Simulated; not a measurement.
## Magnetic state of CaRhO3 from several starts

Wanted: the moments of CaRhO3 and the energy of each order that was tried.

Calculated with an electronic-structure code; PBE with U = 2 eV on Rh d; plane-wave spin-polarised DFT, collinear, default PAW files, self-consistent single point.

**1. Set-up**

The structure is orthorhombic, space group Cmcm (No. 63). The conventional cell has a = 3.113 Å, b = 9.802 Å, c = 7.298 Å, α = 90.00°, β = 90.00°, γ = 90.00°. Nearest to Ca lie 8 O at 2.31 to 2.51 Å. Rh has 6 O at 1.97 to 2.03 Å nearest. Nearest to O lie 2 Rh at 1.97 Å and 2 Ca at 2.31 Å. Nearest to O lie 2 Rh at 2.03 Å and 3 Ca at 2.44 to 2.51 Å. Farther neighbours and most contacts between anions are not listed.

**2. Start 1: ferro ++**

The density is converged from the given moments; the state reached depends on that start.

All moments start parallel, the simplest order.

File input.yaml:

```yaml
crystal:
  lattice:
    - [1.5565709103, -4.9009609359, 0.0]
    - [1.5565709103, 4.9009609359, 0.0]
    - [0.0, 0.0, 7.2975860801]
  atoms:
    - { symbol: Ca, position: [0.74983703, 0.25016297, 0.25] }
    - { symbol: Ca, position: [0.25016297, 0.74983703, 0.75] }
    - { symbol: Rh, position: [0.0, 0.0, 0.5], spin: 1.0 }
    - { symbol: Rh, position: [0.0, 0.0, 0.0], spin: 1.0 }
    - { symbol: O, position: [0.07550895, 0.92449105, 0.25] }
    - { symbol: O, position: [0.92449105, 0.07550895, 0.75] }
    - { symbol: O, position: [0.37341133, 0.62658867, 0.44780441] }
    - { symbol: O, position: [0.62658867, 0.37341133, 0.55219559] }
    - { symbol: O, position: [0.37341133, 0.62658867, 0.05219559] }
    - { symbol: O, position: [0.62658867, 0.37341133, 0.94780441] }
magnetization:
  spin_polarized: true
kpoints:
  mp_grid: { grid: [8, 8, 4] }
hamiltonian:
  xc: pbe
  hubbard: { sites: [{ species: Rh, l: d, u_eff: 2.0 }] }
scf:
  occupations: { method: fermi_dirac, width: 0.05 }
checkpoint:
  write: ground.run
  compress: false
  write_wavefunctions: false
  write_every: 100000
```

The run is started by

```console
dft run input.yaml --threads 4 --pin off --max-ram 15360MiB --backend cpu --events-out ev --progress --plain --runs-dir out
```

Numbers of over 12 decimals in the logs are rounded to 6 here.

What it wrote:

```text
Ca: projections on atomic orbitals take those of the free atom [Ne] 3s2 3p6 4s2, of charge +0.00 (hamiltonian.pseudopotentials.projection_atoms); the dataset's partial waves leave at most 2.9e-7 of an orbital's norm unspanned inside its sphere
Rh: projections on atomic orbitals take those of the free atom [Ar 3d10] 4s2 4p6 4d8 5s1, of charge +0.00 (hamiltonian.pseudopotentials.projection_atoms); the dataset's partial waves leave at most 8.9e-6 of an orbital's norm unspanned inside its sphere
O: projections on atomic orbitals take those of the free atom [He] 2s2 2p4, of charge +0.00 (hamiltonian.pseudopotentials.projection_atoms); the dataset's partial waves leave at most 1.9e-8 of an orbital's norm unspanned inside its sphere
Engine: dft, aarch64-unknown-linux-gnu
Pseudopotentials: kind: paw
Pseudopotential: Ca, paw, valence charge 10, recommended cutoff 420 eV (normal), Ca.paw
Pseudopotential: Rh, paw, valence charge 17, recommended cutoff 420 eV (normal), Rh.paw
Pseudopotential: O, paw, valence charge 6, recommended cutoff 420 eV (normal), O.paw
Functional definition: PBE
  parameter kappa = 0.804
  parameter beta = 0.066725
  exchange = pbe_x(kappa = kappa, mu = beta*pi^2/3)
  correlation = pbe_c(beta = beta)
Crystal: 10 atoms, lattice volume = 111.342 Å³
Basis set: ecut = 420 eV, 2189 PW (Γ)
Bands: 56, of which v1, the nominal top of the filled ones, is band 45 counted from 1 (44 counted from 0)
Symmetry: 8 space group operations
Space group: Cmcm (ITA 63), of the structure as read, at distance tolerance 4.8e-5 Å
Magnetic group: BNS 63.457 (UNI 555), of the structure as read, at distance tolerance 4.8e-5 Å
k-points: 63 of 256
Non-local potential: Ca, projectors of the file, l = 0: 3, l = 1: 2, l = 2: 2
Non-local potential: Rh, projectors of the file, l = 0: 3, l = 1: 2, l = 2: 2, l = 3: 1
Non-local potential: O, projectors of the file, l = 0: 2, l = 1: 2, l = 2: 1
PAW form: soft (Blöchl's): semilocal exchange-correlation on the pseudo side does not see the compensation charge
PAW one-centre angular grid: Ca, 110 points (default); XC on 64 Gauss nodes
PAW one-centre angular grid: Rh, 590 points (default); XC on 64 Gauss nodes
PAW one-centre angular grid: O, 110 points (default); XC on 64 Gauss nodes
Initial density: superposition of atomic densities (chi_scale 0.1, normalization cell, long waves kept (reshape's long-wave potential 0.05 eV rms))
Starting moments: Σ|m| = 2 μB on 2 of 10 sites
Initial wavefunctions: pseudopotential atomic-orbital guess
Functional: x = pbe(κ = 0.804, μ = 0.219515), c = pbe(β = 0.066725)
SCF iter   1: F=—  HF=-19850.721989 eV  |F-HF|=—  |Δ(HF+E_count)|=         —  Δρ=8.35e-2 (↑8.35e-2 ↓7.12e-2)  dr2=4.55e1  dr2_m=3.89e-1  M=1.924 μB ∫|m|=2.168 μB  β_m=0.30  ethr=3.10e-3  ⟨swp⟩=10.1  Hψ=34787  notcnv=0  defer=5
preconditioner: auto → Kerker (q_TF=auto, 2.633 Å⁻¹)  [metal: Δε(μ)=0.011 eV  Ē_g=12.415 eV  σ=0.050 eV  W_gap=0.05  n_scr=30 (ndim 8)  ℏωp=29.4 eV  f_vac=0.000  D(μ)=6.14/eV (n_scr^D=62)]
spin=Collinear: Kerker preconditioning applied to the charge; magnetization (m = ρ↑ − ρ↓) channel mixes plain (no charge-response kernel on spin).
SCF iter   2: F=—  HF=-19846.348829 eV  |F-HF|=—  |Δ(HF+E_count)|=    4.37e0  Δρ=5.19e-2 (↑5.19e-2 ↓4.58e-2)  dr2=1.51e1  dr2_m=2.93e-1  M=1.981 μB ∫|m|=2.115 μB  β_m=0.30  ethr=3.10e-3  ⟨swp⟩=2.9  Hψ=13840  notcnv=0  defer=404
SCF iter   3: F=—  HF=-19843.888864 eV  |F-HF|=—  |Δ(HF+E_count)|=    2.46e0  Δρ=2.70e-2 (↑2.22e-2 ↓2.70e-2)  dr2=2.71e0  dr2_m=1.94e-1  M=1.984 μB ∫|m|=2.083 μB  β_m=0.30  ethr=3.10e-3  ⟨swp⟩=2.5  Hψ=13438  notcnv=0  defer=660
SCF iter   4: F=—  HF=-19843.263239 eV  |F-HF|=—  |Δ(HF+E_count)|=   6.26e-1  Δρ=1.75e-2 (↑1.75e-2 ↓1.52e-2)  dr2=3.72e-1  dr2_m=1.23e-1  M=1.993 μB ∫|m|=2.077 μB  β_m=0.30  ethr=3.01e-3  ⟨swp⟩=2.9  Hψ=12770  notcnv=0  defer=690
SCF iter   5: F=—  HF=-19843.288341 eV  |F-HF|=—  |Δ(HF+E_count)|=   2.51e-2  Δρ=1.18e-2 (↑1.18e-2 ↓1.05e-2)  dr2=1.98e-1  dr2_m=7.66e-2  M=1.995 μB ∫|m|=2.074 μB  β_m=0.30  ethr=4.13e-4  ⟨swp⟩=2.3  Hψ=8701  notcnv=0  defer=730
SCF iter   6: F=—  HF=-19843.284518 eV  |F-HF|=—  |Δ(HF+E_count)|=   3.82e-3  Δρ=8.28e-3 (↑6.80e-3 ↓8.28e-3)  dr2=4.11e-2  dr2_m=4.96e-2  M=1.996 μB ∫|m|=2.070 μB  β_m=0.30  ethr=2.20e-4  ⟨swp⟩=2.2  Hψ=10187  notcnv=0  defer=730
SCF iter   7: F=—  HF=-19843.306331 eV  |F-HF|=—  |Δ(HF+E_count)|=   2.18e-2  Δρ=5.98e-3 (↑5.98e-3 ↓5.30e-3)  dr2=1.21e-2  dr2_m=3.03e-2  M=1.997 μB ∫|m|=2.069 μB  β_m=0.30  ethr=4.57e-5  ⟨swp⟩=2.0  Hψ=9743  notcnv=0  defer=732
SCF iter   8: F=—  HF=-19843.321015 eV  |F-HF|=—  |Δ(HF+E_count)|=   1.47e-2  Δρ=4.63e-3 (↑4.63e-3 ↓4.42e-3)  dr2=2.72e-3  dr2_m=1.98e-2  M=1.998 μB ∫|m|=2.069 μB  β_m=0.30  ethr=1.34e-5  ⟨swp⟩=2.0  Hψ=9625  notcnv=0  defer=732
Mixer restart at iter 8: flushing history
spin-set hold released at iteration 8 (site moments contracting): the magnetisation degrees of freedom join the quasi-Newton model from the next iteration; the mixer history was flushed
SCF iter   9: F=—  HF=-19843.329513 eV  |F-HF|=—  |Δ(HF+E_count)|=   8.50e-3  Δρ=3.69e-3 (↑3.58e-3 ↓3.69e-3)  dr2=1.90e-3  dr2_m=1.28e-2  M=1.998 μB ∫|m|=2.069 μB  β_m=0.61  ethr=3.03e-6  ⟨swp⟩=1.5  Hψ=7700  notcnv=0  defer=732
SCF iter  10: F=—  HF=-19843.342316 eV  |F-HF|=—  |Δ(HF+E_count)|=   1.28e-2  Δρ=9.45e-4 (↑9.45e-4 ↓5.19e-4)  dr2=9.32e-4  dr2_m=3.32e-4  M=1.998 μB ∫|m|=2.073 μB  β_m=0.69  ethr=2.12e-6  ⟨swp⟩=2.0  Hψ=12059  notcnv=0  defer=732
SCF iter  11: F=—  HF=-19843.342448 eV  |F-HF|=—  |Δ(HF+E_count)|=   1.33e-4  Δρ=4.37e-4 (↑2.10e-4 ↓4.37e-4)  dr2=3.38e-4  dr2_m=5.53e-5  M=1.998 μB ∫|m|=2.074 μB  β_m=0.75  ethr=1.04e-6  ⟨swp⟩=2.4  Hψ=11680  notcnv=0  defer=732
SCF iter  12: F=—  HF=-19843.342463 eV  |F-HF|=—  |Δ(HF+E_count)|=   1.45e-5  Δρ=1.09e-4 (↑8.34e-5 ↓1.09e-4)  dr2=5.77e-5  dr2_m=3.76e-6  M=1.998 μB ∫|m|=2.074 μB  β_m=0.88  ethr=3.76e-7  ⟨swp⟩=1.9  Hψ=9343  notcnv=0  defer=732
SCF iter  13: F=—  HF=-19843.342467 eV  |F-HF|=—  |Δ(HF+E_count)|=   4.37e-6  Δρ=9.73e-5 (↑4.56e-5 ↓9.73e-5)  dr2=2.23e-5  dr2_m=1.30e-6  M=1.998 μB ∫|m|=2.074 μB  β_m=0.90  ethr=6.41e-8  ⟨swp⟩=2.1  Hψ=9399  notcnv=0  defer=732
SCF iter  14: F=—  HF=-19843.342467 eV  |F-HF|=—  |Δ(HF+E_count)|=   3.76e-7  Δρ=5.18e-5 (↑3.84e-5 ↓5.18e-5)  dr2=1.16e-5  dr2_m=1.17e-7  M=1.998 μB ∫|m|=2.074 μB  β_m=0.82  ethr=2.48e-8  ⟨swp⟩=2.0  Hψ=9922  notcnv=0  defer=732
SCF iter  15: F=—  HF=-19843.342466 eV  |F-HF|=—  |Δ(HF+E_count)|=   9.43e-7  Δρ=1.65e-5 (↑1.26e-5 ↓1.65e-5)  dr2=1.09e-6  dr2_m=6.01e-8  M=1.998 μB ∫|m|=2.074 μB  β_m=0.91  ethr=1.29e-8  ⟨swp⟩=2.5  Hψ=8822  notcnv=0  defer=732
iter 16 did not close the SCF: its close was put off for a magnetic moment that had not settled (scf_convergence_deferred on its scf_iter line)
SCF iter  16: F=-19843.342466 eV  HF=-19843.342466 eV  |F-HF|=1.44e-8  |Δ(HF+E_count)|=   7.34e-8  Δρ=8.74e-6 (↑2.80e-6 ↓8.74e-6)  dr2=8.60e-8  dr2_m=1.90e-8  M=1.998 μB ∫|m|=2.074 μB  β_m=0.95  ethr=1.11e-10  ⟨swp⟩=1.5  Hψ=16899  notcnv=0
SCF iter  17: F=-19843.342466 eV  HF=-19843.342466 eV  |F-HF|=4.15e-9  |Δ(HF+E_count)|=   2.52e-8  Δρ=2.89e-6 (↑1.13e-6 ↓2.89e-6)  dr2=9.42e-9  dr2_m=2.26e-9  M=1.998 μB ∫|m|=2.074 μB  ethr=9.56e-11  ⟨swp⟩=1.0  Hψ=19422  notcnv=0
SCF 1 converged in 17 iterations: F = -19843.342466 eV  dr2 = 9.42e-9
  greatest PAW one-centre occupation: 1.000 electrons in one spin orbital (limit 2), on the Rh atom at site 2 (counted from 0), in its partial waves of l = 0
SCF converged after 17 iterations
Magnetization: 1.9985 μB (45.9992 up, 44.0008 down)
Absolute magnetization: 2.0484 μB (∫|ρ↑−ρ↓|, with the PAW one-centre terms)
Spin contamination: 0.0028 ħ² per cell (⟨S²⟩ above its minimum at these occupations)
Per-site moments (μB) at R_I (Å): [(0.00493564, 0.953468), (0.00493564, 0.953468), (0.439863, 0.812135), (0.439863, 0.812135), (0.174787, 0.812135), (0.174787, 0.812135), (0.114237, 0.836024), (0.114237, 0.836024), (0.114237, 0.836024), (0.114237, 0.836024)]
Free energy (F): -19843.342466 eV
Harris-Foulkes:  -19843.342466 eV  (|F-HF|=4.15e-9)
Internal energy: -19843.312022 eV  (E = F + TS)
E sigma→0 (E₀):  -19843.327244 eV
Entropy (-TS):   -0.030444 eV (-3.044 meV/atom)
Fermi energy:    11.442142 eV
--- Per-component energies (eV) ---
  E_band       = -607.976693
  E_kinetic    = 2752.156309
  E_local      = -7421.888280  (includes V_loc(G=0)·N_el)
  E_nonlocal   = 1122.105537
  E_hartree    = 2647.225107
  E_xc         = -1161.632711
  E_vxc        = -1465.445093  (∫ρ·V_xc dr)
  E_hubbard    = 2.777959  (on-site DFT+U / exact-exchange correction)
  E_vhub       = -9.169452  (the Hubbard potential's part of the band-sum identity)
  E_paw        = -9835.743281  (= ΣΔE_a)
  E_vpaw       = -880.202936  (= ΣTr[D̂ρ^β])
  E_aug_tail   = 0.016992  (compensation charges beyond the density's cutoff)
  E_ewald      = -7948.329653
  E_smearing   = -0.030444  (= −TS)
  E_closure    = 0.000000  (closes the sum)
  Σ components = -19843.342466   (vs F -19843.342466, Δ=0.00e0)
Occupation matrices written to <dir>
```

The job ended after 18 s (4 threads of Arm Neoverse V2, shared host; peak memory 0.95 GiB).

Site moment by atom:

```csv
atom,site moment (μB)
Ca1,0.005
Ca2,0.005
Rh3,0.440
Rh4,0.440
O5,0.175
O6,0.175
O7,0.114
O8,0.114
O9,0.114
O10,0.114
```

The run ends ferromagnetic, with moments up to 0.440 μB.

**3. Start 2: antiferro +−**

Now an order with opposed moments, at the same cutoff and smearing.

The shells start from the occupation matrices of the lowest run so far, in the hope that the orders share one orbital state.

Edit input.yaml of step 2 so:

```diff
@@ -9,3 +9,3 @@
     - { symbol: Rh, position: [0.0, 0.0, 0.5], spin: 1.0 }
-    - { symbol: Rh, position: [0.0, 0.0, 0.0], spin: 1.0 }
+    - { symbol: Rh, position: [0.0, 0.0, 0.0], spin: -1.0 }
     - { symbol: O, position: [0.07550895, 0.92449105, 0.25] }
@@ -22,5 +22,38 @@
   xc: pbe
-  hubbard: { sites: [{ species: Rh, l: d, u_eff: 2.0 }] }
+  hubbard:
+    occupation_matrices:
+      a2_more:
+        matrix:
+          - [0.6353, 0.0, 0.212, 0.0669, 0.0]
+          - [0.0, 0.9454, 0.0, 0.0, -0.1516]
+          - [0.212, 0.0, 0.8558, -0.0399, 0.0]
+          - [0.0669, 0.0, -0.0399, 0.9719, 0.0]
+          - [0.0, -0.1516, 0.0, 0.0, 0.5216]
+      a2_less:
+        matrix:
+          - [0.5998, 0.0, 0.1733, 0.0446, 0.0]
+          - [0.0, 0.6098, 0.0, 0.0, -0.0394]
+          - [0.1733, 0.0, 0.7995, -0.0636, 0.0]
+          - [0.0446, 0.0, -0.0636, 0.9567, 0.0]
+          - [0.0, -0.0394, 0.0, 0.0, 0.4669]
+      a3_more:
+        matrix:
+          - [0.6353, 0.0, -0.212, 0.0669, 0.0]
+          - [0.0, 0.9454, 0.0, 0.0, 0.1516]
+          - [-0.212, 0.0, 0.8558, 0.0399, 0.0]
+          - [0.0669, 0.0, 0.0399, 0.9719, 0.0]
+          - [0.0, 0.1516, 0.0, 0.0, 0.5216]
+      a3_less:
+        matrix:
+          - [0.5998, 0.0, -0.1733, 0.0446, 0.0]
+          - [0.0, 0.6098, 0.0, 0.0, 0.0394]
+          - [-0.1733, 0.0, 0.7995, 0.0636, 0.0]
+          - [0.0446, 0.0, 0.0636, 0.9567, 0.0]
+          - [0.0, 0.0394, 0.0, 0.0, 0.4669]
+    sites:
+      - { site: 2, l: d, u_eff: 2.0, starting_ns: [{ spin: up, occupation_matrix: a2_more }, { spin: down, occupation_matrix: a2_less }] }
+      - { site: 3, l: d, u_eff: 2.0, starting_ns: [{ spin: up, occupation_matrix: a3_less }, { spin: down, occupation_matrix: a3_more }] }
 scf:
   occupations: { method: fermi_dirac, width: 0.05 }
+  lower_state_search: "off"
 checkpoint:
```

What it wrote:

```text
[...]
Crystal: 10 atoms, lattice volume = 111.342 Å³
Basis set: ecut = 420 eV, 2189 PW (Γ)
Bands: 56, of which v1, the nominal top of the filled ones, is band 45 counted from 1 (44 counted from 0)
Symmetry: 4 space group operations
[...]
k-points: 78 of 256
[...]
Starting moments: Σ|m| = 2 μB on 2 of 10 sites
Starting magnetic order: altermagnet, d-wave, planar spin-momentum locking; spin-degenerate planes through Γ normal to [0 0 1], [1 -1 0] of the run's lattice
[...]
SCF iter   1: F=—  HF=-19852.536899 eV  |F-HF|=—  |Δ(HF+E_count)|=         —  Δρ=8.53e-2 (↑8.53e-2 ↓8.53e-2)  dr2=4.83e1  dr2_m=7.52e-1  M=0.000 μB ∫|m|=1.824 μB  β_m=0.30  ethr=3.10e-3  ⟨swp⟩=10.2  Hψ=42713  notcnv=0  defer=47
[...]
SCF iter  17: F=-19843.278989 eV  HF=-19843.278989 eV  |F-HF|=4.42e-9  |Δ(HF+E_count)|=   2.10e-9  Δρ=1.54e-6 (↑1.54e-6 ↓1.43e-6)  dr2=8.54e-9  dr2_m=1.22e-9  M=0.000 μB ∫|m|=1.499 μB  ethr=5.76e-11  ⟨swp⟩=1.0  Hψ=20025  notcnv=0
SCF 1 converged in 17 iterations: F = -19843.278989 eV  dr2 = 8.54e-9
[...]
SCF converged after 17 iterations
Magnetization: 0.0000 μB (45.0000 up, 45.0000 down)
Absolute magnetization: 1.4761 μB (∫|ρ↑−ρ↓|, with the PAW one-centre terms)
[...]
Per-site moments (μB) at R_I (Å): [(1.9339363602338508e-8, 0.953468), (1.9339363666575227e-8, 0.953468), (0.402991, 0.812135), (-0.402990, 0.812135), (8.692637986400796e-8, 0.812135), (8.692637984106496e-8, 0.812135), (0.081900, 0.836024), (0.081900, 0.836024), (-0.081900, 0.836024), (-0.081900, 0.836024)]
Free energy (F): -19843.278989 eV
[...]
Internal energy: -19843.247194 eV  (E = F + TS)
E sigma→0 (E₀):  -19843.263091 eV
Entropy (-TS):   -0.031795 eV (-3.180 meV/atom)
Fermi energy:    11.439712 eV
[...]
--- Specified on-site occupations, and those of the state reported ---
  electrons in the specified blocks: 14.7254 specified, 14.7121 found
  site 3 (l=d) ↑: largest change of an orbital's occupation 0.0408; electrons 3.4327 specified, 3.4458 found; spectral distance 0.0504
  site 2 (l=d) ↓: largest change of an orbital's occupation 0.0408; electrons 3.4327 specified, 3.4457 found; spectral distance 0.0504
[...]
Occupation matrices written to <dir>
```

It took 20 s on 4 threads; peak memory 1 GiB.

Site moment by atom:

```csv
atom,site moment (μB)
Ca1,0.000
Ca2,0.000
Rh3,0.403
Rh4,-0.403
O5,0.000
O6,0.000
O7,0.082
O8,0.082
O9,-0.082
O10,-0.082
```

The run ends antiferromagnetic, with moments up to 0.403 μB, 6.35 meV an atom above the first run in free energy.

**4. Run 3 (antiferro q=(1/2,1/2,0) +−+−)**

Wavevectors q are in fractions of the reciprocal vectors of the first cell as typed.

The shells start from the occupation matrices of the lowest run so far, in the hope that the orders share one orbital state.

This order needs a doubled cell of 20 atoms.

Edit input.yaml of step 3 so:

```diff
@@ -2,15 +2,25 @@
   lattice:
-    - [1.5565709103, -4.9009609359, 0.0]
-    - [1.5565709103, 4.9009609359, 0.0]
+    - [3.1131418206, -9.8019218718, 0.0]
+    - [3.1131418206, 0.0, 0.0]
     - [0.0, 0.0, 7.2975860801]
   atoms:
+    - { symbol: Ca, position: [0.24983703, 0.25016297, 0.25] }
     - { symbol: Ca, position: [0.74983703, 0.25016297, 0.25] }
+    - { symbol: Ca, position: [0.75016297, 0.74983703, 0.75] }
     - { symbol: Ca, position: [0.25016297, 0.74983703, 0.75] }
     - { symbol: Rh, position: [0.0, 0.0, 0.5], spin: 1.0 }
-    - { symbol: Rh, position: [0.0, 0.0, 0.0], spin: -1.0 }
+    - { symbol: Rh, position: [0.5, 0.0, 0.5], spin: -1.0 }
+    - { symbol: Rh, position: [0.0, 0.0, 0.0], spin: 1.0 }
+    - { symbol: Rh, position: [0.5, 0.0, 0.0], spin: -1.0 }
+    - { symbol: O, position: [0.57550895, 0.92449105, 0.25] }
     - { symbol: O, position: [0.07550895, 0.92449105, 0.25] }
+    - { symbol: O, position: [0.42449105, 0.07550895, 0.75] }
     - { symbol: O, position: [0.92449105, 0.07550895, 0.75] }
+    - { symbol: O, position: [0.87341133, 0.62658867, 0.44780441] }
     - { symbol: O, position: [0.37341133, 0.62658867, 0.44780441] }
+    - { symbol: O, position: [0.12658867, 0.37341133, 0.55219559] }
     - { symbol: O, position: [0.62658867, 0.37341133, 0.55219559] }
+    - { symbol: O, position: [0.87341133, 0.62658867, 0.05219559] }
     - { symbol: O, position: [0.37341133, 0.62658867, 0.05219559] }
+    - { symbol: O, position: [0.12658867, 0.37341133, 0.94780441] }
     - { symbol: O, position: [0.62658867, 0.37341133, 0.94780441] }
@@ -19,3 +29,3 @@
 kpoints:
-  mp_grid: { grid: [8, 8, 4] }
+  mp_grid: { grid: [4, 8, 4] }
 hamiltonian:
@@ -53,4 +63,6 @@
     sites:
-      - { site: 2, l: d, u_eff: 2.0, starting_ns: [{ spin: up, occupation_matrix: a2_more }, { spin: down, occupation_matrix: a2_less }] }
-      - { site: 3, l: d, u_eff: 2.0, starting_ns: [{ spin: up, occupation_matrix: a3_less }, { spin: down, occupation_matrix: a3_more }] }
+      - { site: 4, l: d, u_eff: 2.0, starting_ns: [{ spin: up, occupation_matrix: a2_more }, { spin: down, occupation_matrix: a2_less }] }
+      - { site: 5, l: d, u_eff: 2.0, starting_ns: [{ spin: up, occupation_matrix: a2_less }, { spin: down, occupation_matrix: a2_more }] }
+      - { site: 6, l: d, u_eff: 2.0, starting_ns: [{ spin: up, occupation_matrix: a3_more }, { spin: down, occupation_matrix: a3_less }] }
+      - { site: 7, l: d, u_eff: 2.0, starting_ns: [{ spin: up, occupation_matrix: a3_less }, { spin: down, occupation_matrix: a3_more }] }
 scf:
```

What it wrote:

```text
[...]
Crystal: 20 atoms, lattice volume = 222.684 Å³
Basis set: ecut = 420 eV, 4343 PW (Γ)
Bands: 112, of which v1, the nominal top of the filled ones, is band 90 counted from 1 (89 counted from 0)
Symmetry: 8 space group operations
[...]
k-points: 39 of 128
[...]
Starting moments: Σ|m| = 4 μB on 4 of 20 sites
[...]
Free energy (F): -39686.675367 eV
[...]
Internal energy: -39686.609594 eV  (E = F + TS)
E sigma→0 (E₀):  -39686.642480 eV
Entropy (-TS):   -0.065773 eV (-3.289 meV/atom)
Fermi energy:    11.437367 eV
[...]
--- Specified on-site occupations, and those of the state reported ---
  electrons in the specified blocks: 29.4508 specified, 29.4487 found
[...]
Occupation matrices written to <dir>
[key lines of the parts left out:]
SCF converged after 16 iterations
Magnetization: 0.0000 μB (90.0000 up, 90.0000 down)
```

The job ended after 25 s (4 threads; peak memory 1.8 GiB).

Site moment by atom:

```csv
atom,site moment (μB)
Ca1,0.006
Ca2,-0.006
Ca3,0.006
Ca4,-0.006
Rh5,0.438
Rh6,-0.438
Rh7,0.438
Rh8,-0.438
O9,-0.174
O10,0.174
O11,-0.174
O12,0.174
O13,0.105
O14,-0.105
O15,0.105
O16,-0.105
O17,0.105
O18,-0.105
O19,0.105
O20,-0.105
```

The run ends antiferromagnetic, with moments up to 0.438 μB, 0.478 meV an atom above the first run in free energy.

[end of part 1 of 2]

[Logs and program files are shortened in this print: banners, set-up blocks, solver, clock and traceback lines can be left out without a mark of their own.]

[Logs are printed without paths, hosts, clocks, repeated set-up lines and the standing remarks that a program may print on its own settings, such as how far it seeks lower states.]

[Hosts, paths, dates, database ids (printed as entryN), source tags and the programs' standing remarks are cut or masked in the printed files.]

[Where a cell is said to come from a database of computed structures, the database is the Materials Project.]
